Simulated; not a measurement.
# Vibrations at H_i in Cs2S (Pnma)

Aim: the vibrational modes that H_i brings to Cs2S (Pnma) at charge +1. Model: a cell of 144 host atoms with 1 H put in, relaxed beforehand.

Program: an electronic-structure code. Level of theory: plane-wave PAW DFT, LDA; finite-displacement force constants among the atoms nearest to a defect, the others at rest. Results are calculated unless marked as measured.

## (1) Starting point

The cell holds 145 atoms: 96 Cs, 48 S and 1 H. Cell: a = 16.486 Å, b = 15.559 Å, c = 20.216 Å, α = 90.0°, β = 90.0°, γ = 90.0°. It derives from Cs2S (space group Pnma). Nearest the centre at fractional (0.353, 0.417, 0.632): S46 at 1.21 Å, H145 at 1.54 Å, Cs42 at 2.15 Å, Cs13 at 3.40 Å, Cs37 at 3.40 Å, Cs15 at 3.66 Å, Cs39 at 3.67 Å, S48 at 4.04 Å. The cell carries charge +1.

The cell's shortest repeat is 15.6 Å.

## (2) Vibrational modes, charge +1

Forces under small displacements give the force constants. A mode that lives on the defect needs only the atoms around it, at up to six displacements each.

The 7 atoms nearest to the defect's light atom are displaced in turn, the others stay at rest.

File phon.qp1/input.yaml:

```yaml
crystal:
  lattice:
    - [16.48564203, 0.0, 0.0]
    - [0.0, 15.55886661, 0.0]
    - [0.0, 0.0, 20.21606499]
  atoms:
    - { symbol: Cs, position: [0.23376714842, 0.2492206598, 0.16206745301] }
    - { symbol: Cs, position: [0.2637199085, 0.08271501802, 0.33583783088] }
[... 2 atom lines left out ...]
    - { symbol: Cs, position: [0.17586956487, 0.24973186299, 0.4623447838] }
[... 5 atom lines left out ...]
    - { symbol: S, position: [0.3773393845, 0.24703829931, 0.4421828345] }
[... 1 atom line left out ...]
    - { symbol: Cs, position: [0.2304131934, 0.24342017483, 0.65660582228] }
[... 1 atom line left out ...]
    - { symbol: Cs, position: [0.48482014061, 0.23751501738, 0.58468488665] }
[... 2 atom lines left out ...]
    - { symbol: Cs, position: [0.32098291454, 0.08072036077, 0.53396175287] }
    - { symbol: Cs, position: [0.43124984079, 0.2468238484, 0.78723799137] }
[... 1 atom line left out ...]
    - { symbol: S, position: [0.13254998392, 0.25347572081, 0.8030775916] }
    - { symbol: S, position: [0.37172203464, 0.08477250669, 0.69245215116] }
[... 1 atom line left out ...]
    - { symbol: S, position: [0.1201002209, 0.08501749275, 0.5574733772] }
[... 1 atom line left out ...]
    - { symbol: Cs, position: [0.26169714231, 0.41671090546, 0.33418642996] }
[... 2 atom lines left out ...]
    - { symbol: Cs, position: [0.17586927725, 0.58368293595, 0.46234774518] }
[... 5 atom lines left out ...]
    - { symbol: S, position: [0.37734202086, 0.58639069998, 0.44218145971] }
[... 1 atom line left out ...]
    - { symbol: Cs, position: [0.23041441298, 0.58996886854, 0.65662759155] }
    - { symbol: Cs, position: [0.26656395767, 0.41672299196, 0.83749731917] }
    - { symbol: Cs, position: [0.48484784951, 0.59598707157, 0.58465025204] }
[... 2 atom lines left out ...]
    - { symbol: Cs, position: [0.32514139673, 0.41671583808, 0.52780214364] }
    - { symbol: Cs, position: [0.43126919087, 0.58653015811, 0.78720686437] }
    - { symbol: Cs, position: [0.06726757744, 0.41670311959, 0.71286550721] }
    - { symbol: S, position: [0.132515101, 0.57994364693, 0.80309260394] }
    - { symbol: S, position: [0.38162844771, 0.41663334707, 0.68723253347] }
[... 1 atom line left out ...]
    - { symbol: S, position: [0.12518803798, 0.41670159003, 0.55775025689] }
[... 17 atom lines left out ...]
    - { symbol: Cs, position: [0.32095900337, 0.75269319895, 0.53395150751] }
[... 3 atom lines left out ...]
    - { symbol: S, position: [0.37173773618, 0.74860370647, 0.69243646835] }
[... 1 atom line left out ...]
    - { symbol: S, position: [0.1200901053, 0.74839767845, 0.55748227469] }
[... 14 atom lines left out ...]
    - { symbol: Cs, position: [0.98353655343, 0.25157516036, 0.58713056859] }
[... 4 atom lines left out ...]
    - { symbol: Cs, position: [0.57427107786, 0.08064468966, 0.71439204832] }
    - { symbol: S, position: [0.63048509076, 0.24603146436, 0.80860503973] }
[... 6 atom lines left out ...]
    - { symbol: Cs, position: [0.51151904148, 0.416716986, 0.40956287424] }
[... 10 atom lines left out ...]
    - { symbol: Cs, position: [0.98354001595, 0.58182724112, 0.58711894994] }
    - { symbol: Cs, position: [0.51564856588, 0.41668281086, 0.91550914257] }
[... 3 atom lines left out ...]
    - { symbol: Cs, position: [0.59246689114, 0.41667341471, 0.72057684238] }
    - { symbol: S, position: [0.63050333533, 0.58732766833, 0.80858779917] }
[... 2 atom lines left out ...]
    - { symbol: S, position: [0.60177479823, 0.41673598315, 0.55985583284] }
[... 19 atom lines left out ...]
    - { symbol: Cs, position: [0.57430178153, 0.7527509325, 0.71439479217] }
[... 4 atom lines left out ...]
    - { symbol: H, position: [0.44523049498, 0.41681766822, 0.64330067595] }
  host:
    repeats: [2, 3, 2]
    atoms:
      - { symbol: Cs, position: [0.47054774, 0.75, 0.32482536] }
      - { symbol: Cs, position: [0.52945226, 0.25, 0.67517464] }
      # ... 10 more atoms of the perfect host
total_charge: 1
basis:
  ecutwfc: 420
  xc_grid: 2
hamiltonian:
  xc: lda
kpoints:
  mp_grid: { grid: [1, 1, 1] }
scf:
  occupations: { method: fermi_dirac, width: 0.01 }
  max_iter: 100
output: {}
checkpoint:
  read: "../qp1.relax_smeared.run"
  write: "../phon.qp1.run"
  compress: false
  write_wavefunctions: false
  write_every: 100000
phonons:
  supercell: [1, 1, 1]
  displaced_sites: [14, 38, 41, 45, 115, 119, 144]
```

On the command line:

```
> dft run input.yaml --threads 4 --pin off --max-ram 15073MiB --backend cpu --events-out ev --progress --plain --runs-dir out
```

Numbers of over 12 decimals in the logs are rounded to 6 here.

What it wrote:

```text
[... repeated set-up lines and file paths are left out, and long positions are rounded to six places ...]
Engine: dft, aarch64-unknown-linux-gnu
Pseudopotentials: kind: paw
Pseudopotential: Cs, paw, valence charge 9, recommended cutoff 420 eV (normal), Cs.paw
Pseudopotential: S, paw, valence charge 6, recommended cutoff 420 eV (normal), S.paw
Pseudopotential: H, paw, valence charge 1, recommended cutoff 420 eV (normal), H.paw
Functional definition: SPW92
  exchange = slater_x
  correlation = pw_c
Crystal: 145 atoms, lattice volume = 5185.378 Å³
Basis set: ecut = 420 eV, 101271 PW (Γ), exchange–correlation on 240×216×288 points (8 copies of the dense FFT grid, shifted against one another)
Bands: 721, of which v1, the nominal top of the filled ones, is band 576 counted from 1 (575 counted from 0)
Symmetry: 1 space group operations
k-points: 1
Non-local potential: Cs, projectors of the file, l = 0: 3, l = 1: 2, l = 2: 2, l = 3: 2
Non-local potential: S, projectors of the file, l = 0: 2, l = 1: 2, l = 2: 2
Non-local potential: H, projectors of the file, l = 0: 2, l = 1: 1
PAW form: soft (Blöchl's): semilocal exchange-correlation on the pseudo side does not see the compensation charge
PAW frozen core: Cs, regenerated for the run's functional, and the local potential with it (the file was generated under x = pbe(κ = 0.804, μ = 0.219515), c = pbe(β = 0.066725))
PAW frozen core: S, regenerated for the run's functional, and the local potential with it (the file was generated under x = pbe(κ = 0.804, μ = 0.219515), c = pbe(β = 0.066725))
PAW one-centre angular grid: Cs, 194 points (default); XC on 64 Gauss nodes
PAW one-centre angular grid: S, 110 points (default); XC on 64 Gauss nodes
PAW one-centre angular grid: H, 110 points (default); XC on 64 Gauss nodes
Initial density: read from a saved state, or passed on in memory by an earlier SCF of this step, an earlier step, the calling program or the single point that the run made first
Stability of the state it starts from, as read at its close in the unpolarized treatment: not read negative (Ritz values of 1 − χ₀K, real part plus size of imaginary part, from 1.1 to 1.4, by its mixing steps under no symmetry)
Initial wavefunctions: those read from a saved state, or passed on in memory by an earlier step or the calling program
Functional: x = slater, c = lda
iter 1 solved again at ethr=1.00e-12 eV; its pass at ethr=3.10e-3 eV (dr2=7.28e-9 eV) is discarded
SCF iter   1: F=—  HF=-570389.580774 eV  |F-HF|=—  |Δ(HF+E_count)|=         —  Δρ=3.06e-7  dr2=7.21e-9  ethr=1.00e-12  ⟨swp⟩=3.0  Hψ=2583  notcnv=0
preconditioner: auto → Resta (q_TF=auto, 2.123 Å⁻¹)  ε∞=3.7  [insulator: Δε(μ)=2.249 eV  Ē_g=9.788 eV  σ=0.010 eV  W_gap=1.00  n_scr=844 (ndim 8)  ℏωp=16.0 eV  f_vac=0.000  D(μ)=0.00/eV (n_scr^D=0)  ε∞_Penn≈3.7]
SCF iter   2: F=—  HF=-570389.580774 eV  |F-HF|=—  |Δ(HF+E_count)|=  8.15e-10  Δρ=1.69e-7  dr2=2.17e-9  ethr=1.00e-12  ⟨swp⟩=2.0  Hψ=1183  notcnv=0
SCF iter   3: F=—  HF=-570389.580774 eV  |F-HF|=—  |Δ(HF+E_count)|=  4.66e-10  Δρ=5.96e-8  dr2=3.73e-10  ethr=1.00e-12  ⟨swp⟩=2.0  Hψ=722  notcnv=0
SCF iter   4: F=-570389.580774 eV  HF=-570389.580774 eV  |F-HF|=0.00e0  |Δ(HF+E_count)|=  1.16e-10  Δρ=1.15e-8  dr2=1.08e-11  ethr=1.00e-12  ⟨swp⟩=3.0  Hψ=2547  notcnv=0
SCF 1 converged in 4 iterations: F = -570389.580774 eV  dr2 = 1.08e-11
[...]
SCF 2 converged in 7 iterations: F = -570389.580773 eV  dr2 = 1.50e-12
[...]
SCF 3 converged in 3 iterations: F = -570389.580763 eV  dr2 = 2.86e-12
[...]
SCF 4 converged in 7 iterations: F = -570389.580765 eV  dr2 = 2.33e-12
[...]
SCF 5 converged in 3 iterations: F = -570389.580766 eV  dr2 = 3.09e-12
[...]
SCF 6 converged in 7 iterations: F = -570389.580770 eV  dr2 = 1.70e-12
[...]
SCF 7 converged in 3 iterations: F = -570389.580761 eV  dr2 = 2.88e-12
[...]
SCF 8 converged in 8 iterations: F = -570389.580720 eV  dr2 = 8.48e-13
[...]
SCF 9 converged in 4 iterations: F = -570389.580742 eV  dr2 = 7.83e-13
[...]
SCF 10 converged in 7 iterations: F = -570389.580771 eV  dr2 = 3.78e-12
[...]
SCF 11 converged in 4 iterations: F = -570389.580765 eV  dr2 = 1.39e-12
[...]
SCF 12 converged in 8 iterations: F = -570389.580737 eV  dr2 = 1.63e-12
[...]
SCF 13 converged in 4 iterations: F = -570389.580741 eV  dr2 = 8.62e-13
[...]
SCF 14 converged in 7 iterations: F = -570389.580732 eV  dr2 = 4.20e-12
[...]
SCF 39 converged in 3 iterations: F = -570389.580771 eV  dr2 = 1.36e-12
[...]
SCF 40 converged in 7 iterations: F = -570389.580766 eV  dr2 = 7.75e-13
[...]
SCF 41 converged in 3 iterations: F = -570389.580766 eV  dr2 = 2.07e-12
[...]
SCF 42 converged in 7 iterations: F = -570389.580759 eV  dr2 = 1.49e-12
[...]
SCF 43 converged in 3 iterations: F = -570389.580769 eV  dr2 = 1.87e-12
SCF converged after 4 iterations
Free energy (F): -570389.580774 eV
Harris-Foulkes:  -570389.580774 eV  (|F-HF|=0.00e0)
Internal energy: -570389.580774 eV  (E = F + TS)
E sigma→0 (E₀):  -570389.580774 eV
Fermi energy:    6.851708 eV
--- Per-component energies (eV) ---
  E_band       = -3257.154001
  E_kinetic    = 18976.052727
  E_local      = -23985.749502  (includes V_loc(G=0)·N_el)
  E_nonlocal   = 4545.786386
  E_hartree    = 8114.436797
  E_xc         = -21335.403644
  E_vxc        = -16532.276656  (∫ρ·V_xc dr)
  E_paw        = -497983.499965  (= ΣΔE_a)
  E_vpaw       = -2489.839396  (= ΣTr[D̂ρ^β])
  E_aug_tail   = -0.001158  (compensation charges beyond the density's cutoff)
  E_ewald      = -58754.529298
  E_core_change = 33.326882  (= ΣΔE_core)
  E_smearing   = -0.000000  (= −TS)
  E_closure    = 0.000000  (closes the sum)
  E_deformation_potential = 13.664515  (in the stress; not in F)
  Σ components = -570389.580774   (vs F -570389.580774, Δ=0.00e0)
--- Forces (eV/Å), atoms counted from 1 ---
  atom   1  Cs     0.00032343     0.00003093    -0.00083567
  atom   2  Cs     0.00048213    -0.00023091     0.00012019
  [... 10 atoms left out ...]
  atom  13  Cs     0.00105791     0.00301565     0.00035038
  [... 1 atom left out ...]
  atom  15  Cs     0.00137102    -0.00053467    -0.00141893
  [... 3 atoms left out ...]
  atom  19  Cs    -0.00039755    -0.00023247     0.00084558
  [... 17 atoms left out ...]
  atom  37  Cs     0.00092545    -0.00285123     0.00024828
  [... 1 atom left out ...]
  atom  39  Cs     0.00091356    -0.00022042    -0.00112021
  [... 2 atoms left out ...]
  atom  42  Cs     0.00197714    -0.00006994     0.00190297
  atom  43  Cs    -0.00042100     0.00024242     0.00097391
  [... 2 atoms left out ...]
  atom  46  S     -0.00434005     0.00122118    -0.00074538
  [... 1 atom left out ...]
  atom  48  S      0.00021074     0.00022917     0.00061662
  [... 96 atoms left out ...]
  atom 145  H     -0.00135558    -0.00076622     0.00203368
  max |Σ_I F_I| component: 1.44e-7 eV/Å
--- Band table (eV) ---
  k-point 0: bands = ["-15.9970", "-15.8276", "-15.8092", "-15.7767", [... 713 left out ...] "10.3172", "10.3237", "10.3382", "10.3529"]
--- Phonons: 42 displaced members + reference (amplitude 0.0025 Å, Σ member SCF iterations 217) ---
  symmetry images taken by strict's conditions (phonons.symmetry_images: auto; settled by no image being taken that strict refuses)
  force constants formed among 7 of 145 sites (Cs 14, Cs 38, Cs 41, S 45, Cs 115, S 119, H 144); the other 138 at rest. The modes move the named sites alone.
  the frequencies, the zero-point energy and the sums are of the block with the acoustic sum rule laid on its rows. Row sums over every site: 8.8e-5 eV/Å² at the most
  transpose residual: 4.9e-5 eV/Å²
  largest component of a force at the reference: 4.3e-3 eV/Å on a named site, 3.6e-3 eV/Å on a site at rest
  frequencies among the named sites at Γ of the cell (cm⁻¹): 41.59 52.01 52.57 53.97 54.35 58.43 59.18 64.80 68.10 69.93 75.78 78.32 86.38 120.61 120.87 145.31 150.35 167.77 431.22 541.62 2372.48
  unstable modes among the named sites: 0
  frequencies as built, with no sum rule (cm⁻¹): 41.59 52.01 52.57 53.97 54.35 58.43 59.18 64.80 68.10 69.93 75.78 78.32 86.38 120.61 120.87 145.31 150.35 167.77 431.22 541.63 2372.47
  zero-point energy: 0.301631 eV/cell   skipped modes (ω ≤ 0): 0
  not written: the harmonic force-constant file, the file of eigenvectors (these modes' are written with the force constants), the density of states and the dispersion, which are of every site
```

It took 60 min on 4 threads of Arm Neoverse V2, shared host; peak memory 7.9 GiB.

Reading the cycles: dr2 is the Hartree energy of the density residual (eV), the measure of convergence; HF is the Harris–Foulkes estimate of the energy, which meets the free energy F at convergence.

Frequencies (cm⁻¹): 42, 52, 53, 54, 54, 58, 59, 65, 68, 70, 76, 78, 86, 121, 121, 145, 150, 168, 431, 542, 2372.

The highest modes, neighbours within 0.3 cm⁻¹ together, with the atoms that hold the largest share of the mass-weighted motion:

| mode (cm⁻¹) | modes | mostly on | share |
| --- | --- | --- | --- |
| 2372 | 1 | H145 | 0.97 |
| 542 | 1 | H145 | 1.00 |
| 431 | 1 | H145 | 0.99 |
| 168 | 1 | S120 | 0.90 |
| 150 | 1 | S46 | 0.90 |
| 145 | 1 | S120 | 0.95 |
| 121 | 2 | 2 S atoms | 0.97 |
| 86 | 1 | S46 | 0.64 |
| 78 | 1 | Cs116 | 0.92 |
| 76 | 1 | Cs42 | 0.86 |
| 70 | 1 | 4 Cs atoms | 0.88 |

Displacements in the mode at 2372 cm⁻¹, the longest set to 1:

| atom | x | y | z |
| --- | --- | --- | --- |
| H145 | 0.76 | 0.00 | -0.64 |
| S46 | -0.02 | 0.00 | 0.02 |

The same force constants with one atom's mass changed (harmonic; one of equivalent atoms and modes; a selection: the three modes with most weight on each atom were tried, and rows pass where the shift fits the atom's share). 0.113 u is the muon, whose zero-point motion makes the harmonic value poor.

| atom | mass (u) | new mass (u) | mode (cm⁻¹) | with the new mass (cm⁻¹) | old over new |
| --- | --- | --- | --- | --- | --- |
| H145 | 1.008 | 0.113 | 2372 | 6971 | 0.340 |
| H145 | 1.008 | 0.113 | 542 | 1612 | 0.336 |
| H145 | 1.008 | 0.113 | 431 | 1283 | 0.336 |
| H145 | 1.008 | 2.014 | 2372 | 1705 | 1.391 |
| H145 | 1.008 | 2.014 | 542 | 384 | 1.410 |
| H145 | 1.008 | 2.014 | 431 | 306 | 1.410 |
| H145 | 1.008 | 3.016 | 2372 | 1415 | 1.676 |
| H145 | 1.008 | 3.016 | 542 | 315 | 1.721 |
| H145 | 1.008 | 3.016 | 431 | 251 | 1.719 |
| S120 | 32.060 | 33.968 | 168 | 164 | 1.026 |
| S46 | 32.060 | 33.968 | 150 | 146 | 1.027 |
| S120 | 32.060 | 33.968 | 145 | 141 | 1.028 |
| S46 | 32.060 | 33.968 | 121 | 118 | 1.029 |
| S46 | 32.060 | 33.968 | 86 | 85 | 1.019 |

## (3) Summary of results

| Property | Result |
| --- | --- |
| atoms displaced | 7 |
| highest modes | 2372, 542, 431, 168 cm⁻¹ |
| highest mode lies on | H145, share 0.97 |

What this shows: The highest mode among the displaced atoms lies at 2372 cm⁻¹, with a share of 0.97 on H145. More than 3 % above the host's highest zone-centre mode (216 cm⁻¹, from a linear-response run of the host's unit cell, which may be at another functional or a lower cutoff, so it is good to some per cent) lie 2372 cm⁻¹ (H145), 542 cm⁻¹ (H145), 431 cm⁻¹ (H145). A mode above the host's spectrum can't spread into the crystal, and holding atoms can only lower the highest mode, so that one is local unless the host has higher modes off the zone centre. In the relaxed cell the nearest neighbours of H145 are S46 at 1.37 Å, Cs116 at 2.89 Å and Cs42 at 3.06 Å. Deuterium moves the 2372 cm⁻¹ mode to 1705 cm⁻¹, a ratio of 1.391 against √2 = 1.414 for a hydrogen on a fixed wall. These values are harmonic: anharmonicity lowers a free stretch of hydrogen by some per cent, and for hydrogen in a short hydrogen bond or a bridge it is much larger. Limits: harmonic modes at zero temperature, the far atoms held, one cell of 145 atoms sampled at the zone centre, and LDA's own bond lengths, which move frequencies by a few per cent.

[Logs are printed without paths, hosts, clocks, repeated set-up lines and the standing remarks that a program may print on its own settings, such as how far it seeks lower states.]

[Hosts, paths, dates, database ids (printed as entryN), source tags and the programs' standing remarks are cut or masked in the printed files.]

[For some hosts the program warned that the k-mesh of the response run may be too coarse for force constants and the static dielectric constant; such warnings are not shown here.]
